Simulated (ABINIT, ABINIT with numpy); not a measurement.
# Zero-point renormalisation of the gap of AlN (scaled on purpose to 0.92 of the tabulated volume) by perturbation theory, part 2 of 2

Aim: the zero-point and thermal shift of the gap of AlN (scaled on purpose to 0.92 of the tabulated volume) in non-adiabatic Allen–Heine–Cardona theory.

ABINIT 10.8.3; DFT LDA, scalar-relativistic, plane waves, PseudoDojo norm-conserving pseudopotentials.

So far. Step 6 (The electron–phonon self-energy, k-mesh 8×8×8, fine …): On the mass shell the zero-point shift moves by +189 meV from the mesh before. Step 7 (Self-energy, k-mesh 16×16×16, fine mesh 16×16×16): On the mass shell the zero-point shift moves by +64 meV from the mesh before.

### Step 8. Bands for the sum, k-mesh 24×24×24

Against step 4, at the same geometry, the k-mesh changes.

The input, nscf24_14.abi:

```
# bands on the mesh of the sum
iscf -2
getden_filepath "gso_DEN"
tolwfr 1.0d-16
nbdbuf 4
prtwf 1

# basis, mesh and filling
ecut 42.0
ngkpt 24 24 24
nshiftk 1
shiftk 0.0 0.0 0.0
istwfk *1
occopt 1
nband 18
nstep 100
diemac 9.0
prtebands 0
prtgsr 0

# cell and atoms
acell 5.288161101 5.288161101 5.288161101
rprim 
    -0.7071067812 0.0 0.7071067812
    0.0 0.7071067812 0.7071067812
    -0.7071067812 0.7071067812 0.0
ntypat 2
znucl 13 7
natom 2
typat 1 2
xred 
    0.5 0.5 0.5
    0.0 0.0 0.0
pp_dirpath "./pseudo"
pseudos "Al.upf, N.upf"
```

The mesh is denser.

Launch:

```
$ OMP_NUM_THREADS=1 mpirun -n 4 abinit nscf24_14.abi > nscf24_14.log
```

Numbers of over 12 decimals in the logs are rounded to 6 here.

Output:

```text
- input  file    -> nscf24_14.abi
- output file    -> nscf24_14.abo
- root for input  files -> nscf24_14i
- root for output files -> nscf24_14o

 Symmetries : space group Fm -3 m (#225); Bravais cF (face-center cubic)
================================================================================
 Values of the parameters that define the memory need of the present run
     intxc =       0    ionmov =       0      iscf =      -2    lmnmax =       6
     lnmax =       6     mgfft =      32  mpssoang =       3    mqgrid =    3001
[...]
[...]
                       outvars : Printing only first  50 k-points.
           xangst     -1.9787494724E+00  1.9787494724E+00  1.9787494724E+00
[...]
xcart     -3.7392945746E+00  3.7392945746E+00  3.7392945746E+00
                       0.0000000000E+00  0.0000000000E+00  0.0000000000E+00
             xred      5.0000000000E-01  5.0000000000E-01  5.0000000000E-01
                       0.0000000000E+00  0.0000000000E+00  0.0000000000E+00
            znucl       13.00000    7.00000

================================================================================
```

It took 30 s on 4 MPI ranks of Arm Neoverse V2, shared host; peak memory 0.1 GiB; 2 min of CPU time.

### Step 9. Self-energy, k-mesh 24×24×24, fine mesh 24×24×24

A denser mesh for the sum, with the potentials interpolated from the coarse one.

The input, eph_q24.abi:

```
# electron-phonon self-energy
optdriver 7
eph_task 4
getddb_filepath "merged_DDB"
getdvdb_filepath "merged_DVDB"
getwfk_filepath "nscf24_14o_WFK"
getpot_filepath "gso_POT"
ddb_ngqpt 4 4 4
eph_ngqpt_fine 24 24 24
eph_stern 1
eph_intmeth 1
zcut 0.01 eV
tmesh 0.0 100.0 9
gw_qprange 0
symsigma 1
eph_frohl_ntheta 12
nfreqsp 241
freqspmax 2.4 eV
prtphdos 0
mixprec 1
boxcutmin 1.1
tolwfr 1.0d-14

# basis, mesh and filling
ecut 42.0
ngkpt 24 24 24
nshiftk 1
shiftk 0.0 0.0 0.0
istwfk *1
occopt 1
nband 14
nstep 100
diemac 9.0
prtebands 0
prtgsr 0

# cell and atoms
acell 5.288161101 5.288161101 5.288161101
rprim 
    -0.7071067812 0.0 0.7071067812
    0.0 0.7071067812 0.7071067812
    -0.7071067812 0.7071067812 0.0
ntypat 2
znucl 13 7
natom 2
typat 1 2
xred 
    0.5 0.5 0.5
    0.0 0.0 0.0
pp_dirpath "./pseudo"
pseudos "Al.upf, N.upf"
```

Launch:

```
$ OMP_NUM_THREADS=1 mpirun -n 4 abinit eph_q24.abi > eph_q24.log
```

Output:

```text
- input  file    -> eph_q24.abi
- output file    -> eph_q24.abo
- root for input  files -> eph_q24i
- root for output files -> eph_q24o

 Symmetries : space group Fm -3 m (#225); Bravais cF (face-center cubic)
================================================================================
 Values of the parameters that define the memory need of the present run
     intxc =       0    ionmov =       0      iscf =       7    lmnmax =       6
     lnmax =       6     mgfft =      18  mpssoang =       3    mqgrid =    3001
[...]
tolwfr      1.00000000E-14
            tmesh      0.00000000E+00  1.00000000E+02  9.00000000E+00
            typat      1  2
           xangst     -1.9787494724E+00  1.9787494724E+00  1.9787494724E+00
[...]
xcart     -3.7392945746E+00  3.7392945746E+00  3.7392945746E+00
                       0.0000000000E+00  0.0000000000E+00  0.0000000000E+00
             xred      5.0000000000E-01  5.0000000000E-01  5.0000000000E-01
                       0.0000000000E+00  0.0000000000E+00  0.0000000000E+00
             zcut      3.67493222E-04 Hartree
            znucl       13.00000    7.00000

================================================================================
```

Elapsed: 65 s, on 4 MPI ranks; peak memory 0.15 GiB; 4.3 min of CPU time.

Bands 1 to 4 are filled; E_QP and Z are left blank where the level sits near a pole and the linearised equation fails. Self energy, by row:

```csv
T (K),k1,k2,k3,band,E_KS (eV),E_QP (eV),E_QP - E_KS (eV),Re Sigma(E_KS) (eV),Im Sigma(E_KS) (eV),Z,Fan-Migdal (eV),Debye-Waller (eV)
0,0,0,0,2,10.3,10.43,0.124,0.186,-0.005,0.669,-2.445,2.631
0,0,0,0,3,10.3,10.43,0.124,0.186,-0.005,0.669,-2.445,2.631
0,0,0,0,4,10.3,10.43,0.124,0.186,-0.005,0.669,-2.445,2.631
0,0,0,0,5,17.03,16.8,-0.233,-0.331,-0.017,0.705,-0.652,0.321
300,0,0,0,2,10.3,10.43,0.13,0.196,-0.009,0.665,-3.095,3.291
300,0,0,0,3,10.3,10.43,0.13,0.196,-0.009,0.665,-3.095,3.291
300,0,0,0,4,10.3,10.43,0.13,0.196,-0.009,0.665,-3.095,3.291
300,0,0,0,5,17.03,16.68,-0.351,-0.371,-0.025,0.948,-0.781,0.41
600,0,0,0,2,10.3,10.53,0.224,0.232,-0.031,0.967,-4.791,5.023
600,0,0,0,3,10.3,10.53,0.224,0.232,-0.031,0.967,-4.791,5.023
600,0,0,0,4,10.3,10.53,0.224,0.232,-0.031,0.967,-4.791,5.023
600,0,0,0,5,17.03,-,-,-0.521,-0.082,-,-1.158,0.637
0,0.5,0.5,0,3,7.324,-,-,0.128,-0.153,-,-1.651,1.779
0,0.5,0.5,0,4,7.324,-,-,0.128,-0.153,-,-1.651,1.779
0,0.5,0.5,0,5,15.41,15.27,-0.143,-0.174,-0.002,0.824,-0.292,0.118
300,0.5,0.5,0,3,7.324,-,-,0.125,-0.172,-,-2.103,2.228
300,0.5,0.5,0,4,7.324,-,-,0.125,-0.172,-,-2.103,2.228
300,0.5,0.5,0,5,15.41,15.26,-0.159,-0.19,-0.003,0.837,-0.364,0.173
600,0.5,0.5,0,3,7.324,-,-,0.127,-0.234,-,-3.278,3.404
600,0.5,0.5,0,4,7.324,-,-,0.127,-0.234,-,-3.278,3.404
600,0.5,0.5,0,5,15.41,-,-,-0.243,-0.014,-,-0.536,0.293
```

Non-adiabatic Allen-Heine-Cardona theory, fixed cell. Shift of the fundamental gap, on the mass shell against temperature:

```csv
temperature (K),"shift of the fundamental gap, on the mass shell (meV)"
0,-360
100,-362
200,-370
300,-386
400,-411
500,-441
600,-475
700,-511
800,-549
```

On the mass shell the zero-point shift moves by +9 meV from the mesh before.

### Step 10. Self-energy on 24×24×24, no Fröhlich term, k-mesh 24×24×24, fine mesh 24×24×24

eph_q24-nofrohl.abi, as its differences from eph_q24.abi of step 9:

```diff
@@ -15,3 +15,3 @@
 symsigma 1
-eph_frohl_ntheta 12
+eph_frohl_ntheta 0
 nfreqsp 241
```

Launch:

```
$ OMP_NUM_THREADS=1 mpirun -n 4 abinit eph_q24-nofrohl.abi > eph_q24-nofrohl.log
```

Output:

```text
- input  file    -> eph_q24-nofrohl.abi
- output file    -> eph_q24-nofrohl.abo
- root for input  files -> eph_q24-nofrohli
- root for output files -> eph_q24-nofrohlo

 Symmetries : space group Fm -3 m (#225); Bravais cF (face-center cubic)
================================================================================
 Values of the parameters that define the memory need of the present run
     intxc =       0    ionmov =       0      iscf =       7    lmnmax =       6
     lnmax =       6     mgfft =      18  mpssoang =       3    mqgrid =    3001
[...]
tolwfr      1.00000000E-14
            tmesh      0.00000000E+00  1.00000000E+02  9.00000000E+00
            typat      1  2
           xangst     -1.9787494724E+00  1.9787494724E+00  1.9787494724E+00
[...]
xcart     -3.7392945746E+00  3.7392945746E+00  3.7392945746E+00
                       0.0000000000E+00  0.0000000000E+00  0.0000000000E+00
             xred      5.0000000000E-01  5.0000000000E-01  5.0000000000E-01
                       0.0000000000E+00  0.0000000000E+00  0.0000000000E+00
             zcut      3.67493222E-04 Hartree
            znucl       13.00000    7.00000

================================================================================
```

Elapsed: 66 s, on 4 MPI ranks; peak memory 0.15 GiB; 4.4 min of CPU time.

This step gave:

```
zero-point shift, linearised       : -205 meV
zero-point shift on the mass shell : -276 meV
valence shift                      : 144 meV, on the mass shell, 0 K
conduction shift                   : -132 meV, on the mass shell, 0 K
gap shift at 300 K                 : -303 meV
```

Bands 1 to 4 are filled; E_QP and Z are left blank where the level sits near a pole and the linearised equation fails. Self energy, by row:

```csv
T (K),k1,k2,k3,band,E_KS (eV),E_QP (eV),E_QP - E_KS (eV),Re Sigma(E_KS) (eV),Im Sigma(E_KS) (eV),Z,Fan-Migdal (eV),Debye-Waller (eV)
0,0,0,0,2,10.3,10.4,0.096,0.144,-0.005,0.669,-2.487,2.631
0,0,0,0,3,10.3,10.4,0.096,0.144,-0.005,0.669,-2.487,2.631
0,0,0,0,4,10.3,10.4,0.096,0.144,-0.005,0.669,-2.487,2.631
0,0,0,0,5,17.03,16.83,-0.204,-0.29,-0.017,0.705,-0.61,0.321
300,0,0,0,2,10.3,10.4,0.103,0.154,-0.009,0.665,-3.136,3.291
300,0,0,0,3,10.3,10.4,0.103,0.154,-0.009,0.665,-3.136,3.291
300,0,0,0,4,10.3,10.4,0.103,0.154,-0.009,0.665,-3.136,3.291
300,0,0,0,5,17.03,16.72,-0.312,-0.329,-0.025,0.948,-0.74,0.41
600,0,0,0,2,10.3,10.48,0.184,0.19,-0.031,0.967,-4.833,5.023
600,0,0,0,3,10.3,10.48,0.184,0.19,-0.031,0.967,-4.833,5.023
600,0,0,0,4,10.3,10.48,0.184,0.19,-0.031,0.967,-4.833,5.023
600,0,0,0,5,17.03,-,-,-0.48,-0.082,-,-1.116,0.637
0,0.5,0.5,0,3,7.324,-,-,0.087,-0.153,-,-1.692,1.779
0,0.5,0.5,0,4,7.324,-,-,0.087,-0.153,-,-1.692,1.779
0,0.5,0.5,0,5,15.41,15.3,-0.109,-0.132,-0.002,0.824,-0.25,0.118
300,0.5,0.5,0,3,7.324,-,-,0.084,-0.172,-,-2.145,2.228
300,0.5,0.5,0,4,7.324,-,-,0.084,-0.172,-,-2.145,2.228
300,0.5,0.5,0,5,15.41,15.29,-0.124,-0.149,-0.003,0.837,-0.322,0.173
600,0.5,0.5,0,3,7.324,-,-,0.085,-0.234,-,-3.319,3.404
600,0.5,0.5,0,4,7.324,-,-,0.085,-0.234,-,-3.319,3.404
600,0.5,0.5,0,5,15.41,-,-,-0.201,-0.014,-,-0.495,0.293
```

Non-adiabatic Allen-Heine-Cardona theory, fixed cell. The shift of the fundamental gap, on the mass shell by temperature:

```csv
temperature (K),"shift of the fundamental gap, on the mass shell (meV)"
0,-276
100,-278
200,-286
300,-303
400,-327
500,-357
600,-391
700,-427
800,-465
```

This run: without the analytic Froehlich term at the zone centre.

Side by side:

```csv
quantity,this run,reference run on the same mesh,difference
zero-point shift on the mass shell (meV),-276,-360,84
"valence shift (meV, on the mass shell, 0 K)",144,186,-42
"conduction shift (meV, on the mass shell, 0 K)",-132,-174,42
gap shift at 300 K (meV),-303,-386,83
```

One result that differs is the conduction shift, -132 meV, on the mass shell, 0 K against -174 meV, on the mass shell, 0 K.

### Step 11. Convergence with the mesh

This step: DFT LDA, scalar-relativistic, plane waves, PseudoDojo norm-conserving pseudopotentials (ABINIT with numpy post-processing).

Hardware: a CPU of Arm Neoverse V2, shared host.

Fundamental gap on each mesh; potentials interpolated from the coarse mesh. Series, by row:

```csv
mesh of the sum,Kohn-Sham gap (eV),"zero-point shift, linearised quasiparticle equation (meV)",zero-point shift on the mass shell (meV),the same without the Froehlich term at the zone centre (meV),shift at 300 K on the mass shell (meV),CPU time with the phonons (s)
4x4x4,5.112,-591,-622,-121,-639,1154
8x8x8,5.112,-388,-433,-182,-456,1172
16x16x16,5.112,-295,-369,-244,-397,1276
24x24x24,5.112,-267,-360,-276,-386,1512
```

### Step 12. Summary of results

```
Kohn–Sham gap                                     : 5.11 eV
zero-point shift of the gap, 4×4×4 wavevectors    : -622 meV on the mass shell, -591 meV linearised
zero-point shift of the gap, 8×8×8 wavevectors    : -433 meV on the mass shell, -388 meV linearised
zero-point shift of the gap, 16×16×16 wavevectors : -369 meV on the mass shell, -295 meV linearised
zero-point shift of the gap, 24×24×24 wavevectors : -360 meV on the mass shell, -267 meV linearised
shift at 300 K, densest mesh                      : -386 meV
```

**Reading.** Zero-point motion shifts the gap of AlN (scaled on purpose to 0.92 of the tabulated volume) by -360 meV on the densest mesh, 7 % of the Kohn–Sham gap, and heating to 300 K adds -26 meV. The cell is of space group Fm-3m, at a pressure of 10 GPa at this level. On the densest mesh the valence top moves by +186 meV and the conduction bottom by -174 meV at 0 K. The last refinement of the mesh changed the shift by +9 meV, which is small against the shift. A quasiparticle weight far from one shows that the linearised equation is unreliable here; the on-shell value is the steadier one. The Fröhlich pole makes the plain sum converge as a + b/N at large N. The last two meshes, N = 16 and 24, extrapolate to a = -340 meV, against -360 meV with the analytic term on the densest mesh; coarser meshes do not yet follow the law. Without the analytic Fröhlich term at the zone centre the densest mesh gives -276 meV against -360 meV with it. The difference is the size of the analytic term on this mesh. Thermal expansion and anharmonic terms are left out, and cutoffs and meshes are modest. On the mass shell means the self-energy taken at the Kohn–Sham level; linearised means that value times the weight Z.

[Launcher and loader lines and one remark on files are left out of these logs.]

[Logs are printed without paths, hosts, clocks, repeated set-up lines and the standing remarks that a program may print on its own settings, such as how far it seeks lower states.]

[Hosts, paths, dates, database ids (printed as entryN), source tags and the programs' standing remarks are cut or masked in the printed files.]
